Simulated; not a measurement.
# Charge state −1 of Ba_B in BP (F-43m)

Wanted: the geometry of Ba_B at charge −1 in BP (F-43m), and the states that it brings. We take a cell of 54 host atoms with 1 B taken out and 1 Ba put in.

Calculated with an electronic-structure code; plane-wave PAW DFT, r2SCAN; relaxation and single points of a defect supercell at fixed charge in a uniform background.

**1. The structure**

The cell holds 54 atoms: 26 B, 27 P and 1 Ba. Its edges and angles: a = 9.623 Å, b = 9.623 Å, c = 9.623 Å, α = 60.0°, β = 60.0°, γ = 60.0°. It derives from BP (space group F-43m). Nearest the centre at fractional (0.667, 0.333, 0.667): Ba47 at 0.00 Å, P22 at 1.96 Å, P40 at 1.96 Å, P24 at 1.96 Å, P28 at 1.96 Å, B41 at 3.21 Å, B35 at 3.21 Å, B29 at 3.21 Å. The cell carries charge −1.

Screening for the image-charge correction: ε∞ = 9.31, ε0 = 9.42, computed on the host (DFPT, PBEsol, on the r2SCAN cell), and a cell off the functional's own equilibrium shifts the ionic part.

The cell's shortest repeat is 9.6 Å.

The total moment is held at 2 μB.

**2. Relaxation, r2SCAN**

Each atom starts 0.05 Å or so off its site in a random direction: a symmetric start keeps its symmetry, and would miss off-centre moves and Jahn–Teller distortions. Forces are taken on a 2×2×2 shifted mesh. The cell holds 1 electron more than the neutral one, with a uniform background that keeps it neutral on the whole. The moment is locked at 2 μB to get this spin state; other moments, where tried, are runs of their own.

Contents of qm1_M2.relax/input.yaml:

```yaml
crystal:
  lattice:
    - [0.0, 6.80455623, 6.80455623]
    - [6.80455623, 0.0, 6.80455623]
    - [6.80455623, 6.80455623, 0.0]
  atoms:
    - { symbol: B, position: [0.0, 0.0, 0.0] }
    - { symbol: P, position: [0.25, 0.25, 0.25] }
    - { symbol: B, position: [0.0, 0.0, 0.33333333] }
    - { symbol: P, position: [0.25, 0.25, 0.58333333] }
    - { symbol: B, position: [0.0, 0.0, 0.66666667] }
    - { symbol: P, position: [0.25, 0.25, 0.91666667] }
    - { symbol: B, position: [0.0, 0.33333333, 0.0] }
    - { symbol: P, position: [0.25, 0.58333333, 0.25] }
    - { symbol: B, position: [0.0, 0.33333333, 0.33333333] }
    - { symbol: P, position: [0.25, 0.58333333, 0.58333333] }
    - { symbol: B, position: [0.0, 0.33333333, 0.66666667] }
    - { symbol: P, position: [0.25, 0.58333333, 0.91666667] }
    - { symbol: B, position: [0.0, 0.66666667, 0.0] }
    - { symbol: P, position: [0.25, 0.91666667, 0.25] }
    - { symbol: B, position: [0.0, 0.66666667, 0.33333333] }
    - { symbol: P, position: [0.25, 0.91666667, 0.58333333] }
    - { symbol: B, position: [0.0, 0.66666667, 0.66666667] }
    - { symbol: P, position: [0.25, 0.91666667, 0.91666667] }
    - { symbol: B, position: [0.33333333, 0.0, 0.0] }
    - { symbol: P, position: [0.58333333, 0.25, 0.25] }
    - { symbol: B, position: [0.33333333, 0.0, 0.33333333] }
    - { symbol: P, position: [0.58333333, 0.25, 0.58333333] }
    - { symbol: B, position: [0.33333333, 0.0, 0.66666667] }
    - { symbol: P, position: [0.58333333, 0.25, 0.91666667] }
    - { symbol: B, position: [0.33333333, 0.33333333, 0.0] }
    - { symbol: P, position: [0.58333333, 0.58333333, 0.25] }
    - { symbol: B, position: [0.33333333, 0.33333333, 0.33333333] }
    - { symbol: P, position: [0.58333333, 0.58333333, 0.58333333] }
    - { symbol: B, position: [0.33333333, 0.33333333, 0.66666667] }
    - { symbol: P, position: [0.58333333, 0.58333333, 0.91666667] }
    - { symbol: B, position: [0.33333333, 0.66666667, 0.0] }
    - { symbol: P, position: [0.58333333, 0.91666667, 0.25] }
    - { symbol: B, position: [0.33333333, 0.66666667, 0.33333333] }
    - { symbol: P, position: [0.58333333, 0.91666667, 0.58333333] }
    - { symbol: B, position: [0.33333333, 0.66666667, 0.66666667] }
    - { symbol: P, position: [0.58333333, 0.91666667, 0.91666667] }
    - { symbol: B, position: [0.66666667, 0.0, 0.0] }
    - { symbol: P, position: [0.91666667, 0.25, 0.25] }
    - { symbol: B, position: [0.66666667, 0.0, 0.33333333] }
    - { symbol: P, position: [0.91666667, 0.25, 0.58333333] }
    - { symbol: B, position: [0.66666667, 0.0, 0.66666667] }
    - { symbol: P, position: [0.91666667, 0.25, 0.91666667] }
    - { symbol: B, position: [0.66666667, 0.33333333, 0.0] }
    - { symbol: P, position: [0.91666667, 0.58333333, 0.25] }
    - { symbol: B, position: [0.66666667, 0.33333333, 0.33333333] }
    - { symbol: P, position: [0.91666667, 0.58333333, 0.58333333] }
    - { symbol: Ba, position: [0.66666667, 0.33333333, 0.66666667] }
    - { symbol: P, position: [0.91666667, 0.58333333, 0.91666667] }
    - { symbol: B, position: [0.66666667, 0.66666667, 0.0] }
    - { symbol: P, position: [0.91666667, 0.91666667, 0.25] }
    - { symbol: B, position: [0.66666667, 0.66666667, 0.33333333] }
    - { symbol: P, position: [0.91666667, 0.91666667, 0.58333333] }
    - { symbol: B, position: [0.66666667, 0.66666667, 0.66666667] }
    - { symbol: P, position: [0.91666667, 0.91666667, 0.91666667] }
  host:
    repeats: [3, 3, 3]
    atoms:
      - { symbol: B, position: [0.0, 0.0, 0.0] }
      - { symbol: P, position: [0.75, 0.75, 0.75] }
total_charge: -1
basis:
  ecutwfc: 500
  xc_grid: 2
hamiltonian:
  xc: r2scan
  pseudopotentials: { kind: paw, paw: { folder: soft_1 } }
kpoints:
  mp_grid: { grid: [2, 2, 2], shift: [0.5, 0.5, 0.5] }
magnetization:
  spin_polarized: true
  initial_magnetization: 2
  spin_locking: { lock_magnetization: hard }
scf:
  occupations: { method: fixed }
  max_iter: 80
output:
  forces: true
  charged_corrections:
    epsilon: 9.31
    static_epsilon: 9.42
    defect_position: [0.666667, 0.333333, 0.666667]
relax:
  f_tol: 0.02
  max_steps: 80
  random_displacement: { amplitude: 0.05, seed: 4106 }
checkpoint:
  write: "../qm1_M2.relax.run"
  compress: false
  write_wavefunctions: true
  write_every: 100000
```

The run is started by

```sh
> dft run input.yaml --threads 4 --pin off --max-ram 7536MiB --backend cpu --events-out ev --progress --plain --runs-dir out
```

Numbers of over 12 decimals in the logs are rounded to 6 here.

Log:

```text
[... repeated set-up lines and file paths are left out, and long positions are rounded to six places ...]
Warning: This run holds its total moment fixed (magnetization.spin_locking.lock_magnetization: hard) and mixes its density by anderson or broyden (scf.mixing.algorithm, typed or taken by auto). [...]
Engine: dft, x86_64-unknown-linux-gnu
Pseudopotentials: kind: paw
Pseudopotential: B, paw, valence charge 3, recommended cutoff 500 eV (meta_gga), soft_1/B.paw
Pseudopotential: P, paw, valence charge 5, recommended cutoff 500 eV (meta_gga), soft_1/P.paw
Pseudopotential: Ba, paw, valence charge 10, recommended cutoff 500 eV (meta_gga), soft_1/Ba.paw
Functional definition: r2SCAN
  parameter k0 = 0.174
  parameter k1 = 0.065
  parameter a1 = 4.9479
  exchange = r2scan_x(k0 = k0, k1 = k1, a1 = a1)
  correlation = r2scan_c
Crystal: 54 atoms, lattice volume = 630.129 Å³
Basis set: ecut = 500 eV, 16049 PW (Γ), exchange–correlation on 144×144×144 points (8 copies of the dense FFT grid, shifted against one another)
Bands: 167, of which v1, the nominal top of the filled ones, is band 112 counted from 1 (111 counted from 0)
Symmetry: 1 space group operations
k-points: 4 of 8 (time reversal used)
Non-local potential: B, projectors of the file, l = 0: 2, l = 1: 2, l = 2: 1
Non-local potential: P, projectors of the file, l = 0: 2, l = 1: 2, l = 2: 1
Non-local potential: Ba, projectors of the file, l = 0: 3, l = 1: 2, l = 2: 2, l = 3: 2
PAW form: soft (Blöchl's): semilocal exchange-correlation on the pseudo side does not see the compensation charge
PAW frozen core: B, regenerated for the run's functional (the file was generated under x = pbe(κ = 0.804, μ = 0.219515), c = pbe(β = 0.066725))
PAW frozen core: P, regenerated for the run's functional (the file was generated under x = pbe(κ = 0.804, μ = 0.219515), c = pbe(β = 0.066725))
PAW frozen core: Ba, regenerated for the run's functional (the file was generated under x = pbe(κ = 0.804, μ = 0.219515), c = pbe(β = 0.066725))
PAW one-centre angular grid: B, 302 points (default); XC on 223 of its mesh's 2233 points in the sphere
PAW one-centre angular grid: P, 302 points (default); XC on 160 Gauss nodes
PAW one-centre angular grid: Ba, 302 points (default); XC on 160 Gauss nodes
Initial density: superposition of atomic densities (chi_scale 0.1, normalization cell, long waves kept (reshape's long-wave potential 0.09 eV rms))
Starting moments: Σ|m| = 2 μB on 54 of 54 sites
Initial wavefunctions: pseudopotential atomic-orbital guess
Functional: x = r2scan, c = r2scan; τ floored in thin density (d = 2e-4 eV/Å³)
SCF iter   1: F=—  HF=-30540.084225 eV  |F-HF|=—  |Δ(HF+E_count)|=         —  Δρ=4.90e-2 (↑4.90e-2 ↓4.72e-2)  dr2=1.75e2  dr2_τ=1.71e0  dr2_m=1.14e-2  M=2.000 μB ∫|m|=2.000 μB  β_m=1.20  ethr=3.10e-3  ⟨swp⟩=8.0  Hψ=5895  notcnv=0  defer=408
preconditioner: auto → Resta (q_TF=auto, 2.296 Å⁻¹)  ε∞=4.8  [insulator: Δε(μ)=0.002 eV  Ē_g=11.150 eV  n_scr=136 (ndim 8)  ℏωp=21.7 eV  f_vac=0.000  ε∞_Penn≈4.8]
spin=Collinear: Resta preconditioning applied to the charge; magnetization (m = ρ↑ − ρ↓) channel mixes plain (no charge-response kernel on spin).
SCF iter   2: F=—  HF=-30519.992071 eV  |F-HF|=—  |Δ(HF+E_count)|=    2.01e1  Δρ=3.08e-2 (↑3.05e-2 ↓3.08e-2)  dr2=2.97e1  dr2_τ=1.89e-1  dr2_m=5.90e-2  M=2.000 μB ∫|m|=2.122 μB  β_m=1.20  ethr=3.10e-3  ⟨swp⟩=5.9  Hψ=3085  notcnv=0  defer=418  κ⁻¹=1.0e0(r=1)
SCF iter   3: F=—  HF=-30517.267321 eV  |F-HF|=—  |Δ(HF+E_count)|=    2.72e0  Δρ=1.88e-2 (↑1.87e-2 ↓1.88e-2)  dr2=9.21e0  dr2_τ=2.95e-2  dr2_m=1.15e-2  M=2.000 μB ∫|m|=2.144 μB  β_m=1.20  ethr=3.10e-3  ⟨swp⟩=4.5  Hψ=2736  notcnv=0  defer=419  κ⁻¹=3.6e-2(r=2)
SCF iter   4: F=—  HF=-30516.172057 eV  |F-HF|=—  |Δ(HF+E_count)|=    1.10e0  Δρ=6.71e-3 (↑6.44e-3 ↓6.71e-3)  dr2=1.18e0  dr2_τ=4.77e-3  dr2_m=8.70e-3  M=2.000 μB ∫|m|=2.166 μB  β_m=1.20  ethr=3.10e-3  ⟨swp⟩=4.5  Hψ=2404  notcnv=0  defer=419  κ⁻¹=4.5e-3(r=3)
SCF iter   5: F=—  HF=-30516.153717 eV  |F-HF|=—  |Δ(HF+E_count)|=   1.83e-2  Δρ=3.09e-3 (↑3.09e-3 ↓3.06e-3)  dr2=2.73e-1  dr2_τ=9.68e-4  dr2_m=6.13e-4  M=2.000 μB ∫|m|=2.090 μB  β_m=1.20  ethr=5.28e-4  ⟨swp⟩=3.2  Hψ=1718  notcnv=0  defer=423  κ⁻¹=1.1e-3(r=4)
SCF iter   6: F=—  HF=-30516.154956 eV  |F-HF|=—  |Δ(HF+E_count)|=   1.24e-3  Δρ=1.11e-3 (↑1.03e-3 ↓1.11e-3)  dr2=4.43e-2  dr2_τ=3.30e-4  dr2_m=4.24e-4  M=2.000 μB ∫|m|=2.080 μB  β_m=1.20  ethr=1.22e-4  ⟨swp⟩=4.1  Hψ=2035  notcnv=0  defer=424  κ⁻¹=1.6e-4(r=5)
SCF iter   7: F=—  HF=-30516.155897 eV  |F-HF|=—  |Δ(HF+E_count)|=   9.40e-4  Δρ=5.63e-4 (↑5.27e-4 ↓5.63e-4)  dr2=5.20e-3  dr2_τ=1.08e-4  dr2_m=1.19e-4  M=2.000 μB ∫|m|=2.097 μB  β_m=1.20  ethr=1.98e-5  ⟨swp⟩=3.6  Hψ=2067  notcnv=0  defer=424  κ⁻¹=3.3e-5(r=6)
SCF iter   8: F=—  HF=-30516.157391 eV  |F-HF|=—  |Δ(HF+E_count)|=   1.49e-3  Δρ=3.13e-4 (↑3.07e-4 ↓3.13e-4)  dr2=1.34e-3  dr2_τ=3.33e-5  dr2_m=1.32e-5  M=2.000 μB ∫|m|=2.095 μB  β_m=1.20  ethr=2.32e-6  ⟨swp⟩=2.9  Hψ=2116  notcnv=0  defer=424  κ⁻¹=5.1e-6(r=7)
SCF iter   9: F=—  HF=-30516.158044 eV  |F-HF|=—  |Δ(HF+E_count)|=   6.53e-4  Δρ=1.27e-4 (↑1.27e-4 ↓1.23e-4)  dr2=1.96e-4  dr2_τ=4.11e-6  dr2_m=7.19e-6  M=2.000 μB ∫|m|=2.091 μB  β_m=1.20  ethr=5.99e-7  ⟨swp⟩=2.5  Hψ=1856  notcnv=0  defer=424  κ⁻¹=1.0e-6(r=8)
SCF iter  10: F=—  HF=-30516.158198 eV  |F-HF|=—  |Δ(HF+E_count)|=   1.53e-4  Δρ=4.03e-5 (↑3.90e-5 ↓4.03e-5)  dr2=2.91e-5  dr2_τ=1.95e-7  dr2_m=8.63e-7  M=2.000 μB ∫|m|=2.092 μB  β_m=1.20  ethr=8.74e-8  ⟨swp⟩=3.0  Hψ=1869  notcnv=0  defer=424  κ⁻¹=1.3e-6(r=8)
SCF iter  11: F=—  HF=-30516.158206 eV  |F-HF|=—  |Δ(HF+E_count)|=   8.64e-6  Δρ=1.98e-5 (↑1.65e-5 ↓1.98e-5)  dr2=6.43e-6  dr2_τ=5.37e-8  dr2_m=2.48e-7  M=2.000 μB ∫|m|=2.093 μB  β_m=1.20  ethr=4.46e-9  ⟨swp⟩=5.5  Hψ=4095  notcnv=0  κ⁻¹=7.1e-7(r=8)
SCF iter  12: F=—  HF=-30516.158208 eV  |F-HF|=—  |Δ(HF+E_count)|=   1.80e-6  Δρ=7.49e-6 (↑7.49e-6 ↓6.13e-6)  dr2=9.06e-7  dr2_τ=1.95e-8  dr2_m=5.91e-8  M=2.000 μB ∫|m|=2.092 μB  β_m=1.20  ethr=2.87e-9  ⟨swp⟩=5.0  Hψ=3652  notcnv=0  κ⁻¹=1.5e-6(r=8)
SCF iter  13: F=-30516.158208 eV  HF=-30516.158208 eV  |F-HF|=1.00e-7  |Δ(HF+E_count)|=   2.83e-7  Δρ=4.23e-6 (↑4.23e-6 ↓3.57e-6)  dr2=3.27e-7  dr2_τ=7.99e-9  dr2_m=1.23e-8  M=2.000 μB ∫|m|=2.092 μB  ethr=4.04e-10  ⟨swp⟩=4.0  Hψ=3184  notcnv=0
SCF 1 converged in 13 iterations: F = -30516.158208 eV  dr2 = 3.27e-7
  greatest PAW one-centre occupation: 0.953 electrons in one spin orbital (limit 2), on the Ba atom at site 46 (counted from 0), in its partial waves of l = 0
[...]
SCF iter   4: F=—  HF=-30537.684966 eV  |F-HF|=—  |Δ(HF+E_count)|=   2.10e-4  Δρ=2.25e-5 (↑2.14e-5 ↓2.25e-5)  dr2=1.07e-5  dr2_τ=2.98e-8  dr2_m=1.58e-8  M=2.000 μB ∫|m|=2.033 μB  β_m=1.20  ethr=1.66e-8  ⟨swp⟩=3.0  Hψ=1952  notcnv=0  defer=419  κ⁻¹=1.2e-2(r=3)
SCF iter   5: F=—  HF=-30537.684967 eV  |F-HF|=—  |Δ(HF+E_count)|=   1.04e-6  Δρ=6.00e-6 (↑6.00e-6 ↓5.67e-6)  dr2=7.82e-7  dr2_τ=3.68e-9  dr2_m=1.70e-8  M=2.000 μB ∫|m|=2.033 μB  β_m=1.20  ethr=4.77e-9  ⟨swp⟩=2.0  Hψ=1664  notcnv=0  defer=419  κ⁻¹=8.1e-4(r=4)
SCF iter   6: F=—  HF=-30537.684967 eV  |F-HF|=—  |Δ(HF+E_count)|=   2.15e-7  Δρ=3.29e-6 (↑3.06e-6 ↓3.29e-6)  dr2=2.59e-7  dr2_τ=1.38e-9  dr2_m=3.14e-9  M=2.000 μB ∫|m|=2.033 μB  β_m=1.20  ethr=3.49e-10  ⟨swp⟩=2.1  Hψ=1782  notcnv=0  defer=419  κ⁻¹=3.4e-4(r=5)
SCF iter   7: F=—  HF=-30537.684967 eV  |F-HF|=—  |Δ(HF+E_count)|=   3.82e-8  Δρ=1.72e-6 (↑1.72e-6 ↓1.72e-6)  dr2=7.86e-8  dr2_τ=3.87e-10  dr2_m=5.07e-10  M=2.000 μB ∫|m|=2.033 μB  β_m=1.20  ethr=4.46e-11  ⟨swp⟩=5.0  Hψ=3609  notcnv=0  κ⁻¹=1.7e-4(r=6)
SCF iter   8: F=—  HF=-30537.684967 eV  |F-HF|=—  |Δ(HF+E_count)|=   1.80e-8  Δρ=6.50e-7 (↑6.50e-7 ↓6.44e-7)  dr2=8.75e-9  dr2_τ=9.83e-11  dr2_m=5.18e-10  M=2.000 μB ∫|m|=2.033 μB  β_m=1.20  ethr=3.51e-11  ⟨swp⟩=4.4  Hψ=3233  notcnv=0  κ⁻¹=2.2e-5(r=7)
SCF iter   9: F=-30537.684967 eV  HF=-30537.684967 eV  |F-HF|=3.82e-10  |Δ(HF+E_count)|=   3.07e-9  Δρ=4.64e-7 (↑4.40e-7 ↓4.64e-7)  dr2=4.42e-9  dr2_τ=3.40e-11  dr2_m=1.05e-10  M=2.000 μB ∫|m|=2.033 μB  ethr=3.91e-12  ⟨swp⟩=3.5  Hψ=2428  notcnv=0
SCF 13 converged in 9 iterations: F = -30537.684967 eV  dr2 = 4.42e-9
relax step  13: F+E_penalty+E_count = -30537.68496737 eV  Δ(F+E_penalty+E_count) = -5.496e-4 eV  max|allowed force component| = 1.665e-2 eV/Å  Δτ_max = 0.0055 Å  (9 SCF iters, accepted)
NSCF: frozen V_eff on 4 k-points
the band table was solved once a step of the walk had ended and its energy, with any forces and stress, was formed, with the checks that follow a solve (7921 applications of the Hamiltonian). They found nothing against the state; [...]
iter 1 solved again at ethr=1.97e-12 eV; its pass at ethr=3.10e-3 eV (dr2=4.42e-9 eV) is discarded
SCF iter   1: F=—  HF=-30537.684967 eV  |F-HF|=—  |Δ(HF+E_count)|=         —  Δρ=4.65e-7 (↑4.40e-7 ↓4.65e-7)  dr2=4.40e-9  dr2_τ=3.40e-11  dr2_m=1.08e-10  M=2.000 μB ∫|m|=2.033 μB  β_m=1.20  ethr=1.97e-12  ⟨swp⟩=2.1  Hψ=4622  notcnv=0
SCF iter   2: F=-30537.684967 eV  HF=-30537.684967 eV  |F-HF|=3.38e-10  |Δ(HF+E_count)|=  9.64e-10  Δρ=3.42e-7 (↑3.27e-7 ↓3.42e-7)  dr2=2.55e-9  dr2_τ=1.66e-11  dr2_m=2.37e-11  M=2.000 μB ∫|m|=2.033 μB  ethr=1.96e-12  ⟨swp⟩=2.6  Hψ=2269  notcnv=0
SCF 14 converged in 2 iterations: F = -30537.684967 eV  dr2 = 2.55e-9
NSCF: frozen V_eff on 4 k-points
the band table was solved once a step of the walk had ended and its energy, with any forces and stress, was formed, with the checks that follow a solve (4901 applications of the Hamiltonian). They found nothing against the state; [...]
SCF converged after 2 iterations
Stability not checked: this state was not tested for a lower state beside it, because the mixer in use, unlike msr1, does not test its closes by its own steps (another_mixer; see scf.mixing.algorithm and scf.lower_state_search)
Magnetization: 2.0000 μB (113.0000 up, 111.0000 down)
Absolute magnetization: 2.0340 μB (∫|ρ↑−ρ↓|, with the PAW one-centre terms)
Spin contamination: 0.0067 ħ² per cell (⟨S²⟩ above its minimum at these occupations)
Per-site moments (μB) at R_I (Å): [(0.00657524, 0.808686), (0.00969688, 0.788493), (0.00411768, 0.806792), [... 51 left out ...]
Free energy (F): -30537.684967 eV
Harris-Foulkes:  -30537.684967 eV  (|F-HF|=3.38e-10)
Internal energy: -30537.684967 eV  (E = F + TS)
E sigma→0 (E₀):  -30537.684967 eV
Fermi energy:    11.032696 (↑ 11.646389, ↓ 10.374323) eV
--- Per-component energies (eV) ---
  E_band       = 597.602125
  E_kinetic    = 3434.323418
  E_local      = -1770.730252  (includes V_loc(G=0)·N_el)
  E_nonlocal   = 1143.610129
  E_hartree    = 524.015329
  E_xc         = -2918.501122
  E_vxc        = -3078.884867  (∫ρ·V_xc dr)
  E_paw        = -22580.776639  (= ΣΔE_a)
  E_vpaw       = -319.564843  (= ΣTr[D̂ρ^β])
  E_aug_tail   = 0.000006  (compensation charges beyond the density's cutoff)
  E_vtau       = 140.817850  (kinetic-family band-sum trace: ∫τ·v_τ [+ j·A + Jᵃ·Aᵃ] dr)
  E_ewald      = -8366.764017
  E_core_change = -2.861819  (= ΣΔE_core)
  E_smearing   = -0.000000  (= −TS)
  E_closure    = -0.000000  (closes the sum)
  E_deformation_potential = -17.145115  (in the stress; not in F)
  Σ components = -30537.684967   (vs F -30537.684967, Δ=0.00e0)
--- Forces (eV/Å), atoms counted from 1 ---
  atom   1  B      0.00130674    -0.00000221    -0.00241588
  atom   2  P     -0.00365892     0.00580740    -0.00181098
  [... 19 atoms left out ...]
  atom  22  P      0.00204850     0.01655374    -0.00894863
  [... 1 atom left out ...]
  atom  24  P      0.00276809    -0.00425917    -0.00280417
  atom  25  B     -0.00330548     0.00592978     0.00185164
  [... 2 atoms left out ...]
  atom  28  P     -0.00007283     0.00629317     0.00292297
  atom  29  B      0.00173976     0.00233087    -0.00366793
  [... 5 atoms left out ...]
  atom  35  B      0.00348509    -0.00342268    -0.00561660
  [... 4 atoms left out ...]
  atom  40  P     -0.00702991    -0.01403691     0.01050502
  atom  41  B      0.00369950    -0.01227446     0.00134907
  [... 3 atoms left out ...]
  atom  45  B     -0.00057040     0.00560021     0.01030189
  [... 1 atom left out ...]
  atom  47  Ba    -0.00275939    -0.00021190     0.00254458
  [... 7 atoms left out ...]
  max |Σ_I F_I| component: 5.47e-3 eV/Å
--- Charged-cell corrections in eV (Makov–Payne, q = -1.000 e, ε = 9.420) ---
  F (periodic)     = -30537.684967  (uncorrected; the corrections below are reported, never added to it)
  E_corr1          = +0.257494  (monopole, q²α_M/2εL)
  F Makov-Payne    = -30537.427473  (F + E_corr1; no measured alignment; for a localised charge, not one spread in a band: unchecked)
  no potential alignment in this run, which stands beside a crystal: run the host's input off dft write-host-input, and read the two finished runs by dft place-levels (neither reads a slab, a wire or a sheet, whose cell leaves a vacuum)
--- Band table (eV; the first three rows and the last of 8) ---
  k-point 0 ↑: bands = ["-17.5014", "-6.6544", "-5.8051", "-5.5037", [... 159 left out ...] "16.6495", "16.7867", "16.9887", "16.9911"]
  k-point 1 ↑: bands = ["-17.5014", "-6.4184", "-5.9580", "-5.6837", [... 159 left out ...] "16.1220", "16.1780", "16.2780", "16.2974"]
  [... further k-points left out ...]
--- Relaxed structure (13 steps of the walk, 12 accepted, 0 SCFs on fresh bases) ---
  F+E_penalty+E_count = -30537.68496737 eV   max|allowed force component| = 1.665e-2 eV/Å
  atoms:
    - { symbol: B, position: [0.000161, -0.001668, 0.003605] }
    - { symbol: P, position: [0.252758, 0.249561, 0.247443] }
    [... 19 atoms left out ...]
    - { symbol: P, position: [0.542942, 0.208316, 0.554334] }
    [... 1 atom left out ...]
    - { symbol: P, position: [0.575718, 0.240672, 0.943680] }
    - { symbol: B, position: [0.332989, 0.331383, 0.004166] }
    [... 2 atoms left out ...]
    - { symbol: P, position: [0.548401, 0.681716, 0.558838] }
    - { symbol: B, position: [0.326538, 0.334726, 0.673575] }
    [... 5 atoms left out ...]
    - { symbol: B, position: [0.326479, 0.665256, 0.674070] }
    [... 4 atoms left out ...]
    - { symbol: P, position: [1.016256, 0.213378, 0.559471] }
    - { symbol: B, position: [0.669734, -0.008544, 0.673633] }
    [... 3 atoms left out ...]
    - { symbol: B, position: [0.665682, 0.330855, 0.327649] }
    [... 1 atom left out ...]
    - { symbol: Ba, position: [0.686747, 0.352226, 0.594985] }
    [... 7 atoms left out ...]
```

It took 6.9 min on 4 threads of Intel Xeon 6975P-C (Granite Rapids), shared host; peak memory 3.7 GiB.

(Part 1 of 2 ends here.)

[Logs are printed without paths, hosts, clocks, repeated set-up lines and the standing remarks that a program may print on its own settings, such as how far it seeks lower states.]

[Hosts, paths, dates, database ids (printed as entryN), source tags and the programs' standing remarks are cut or masked in the printed files.]

[A defect's name tells the site on which it was built; relaxed atoms can leave that site.]

[For some hosts the program warned that the k-mesh of the response run may be too coarse for force constants and the static dielectric constant; such warnings are not shown here.]
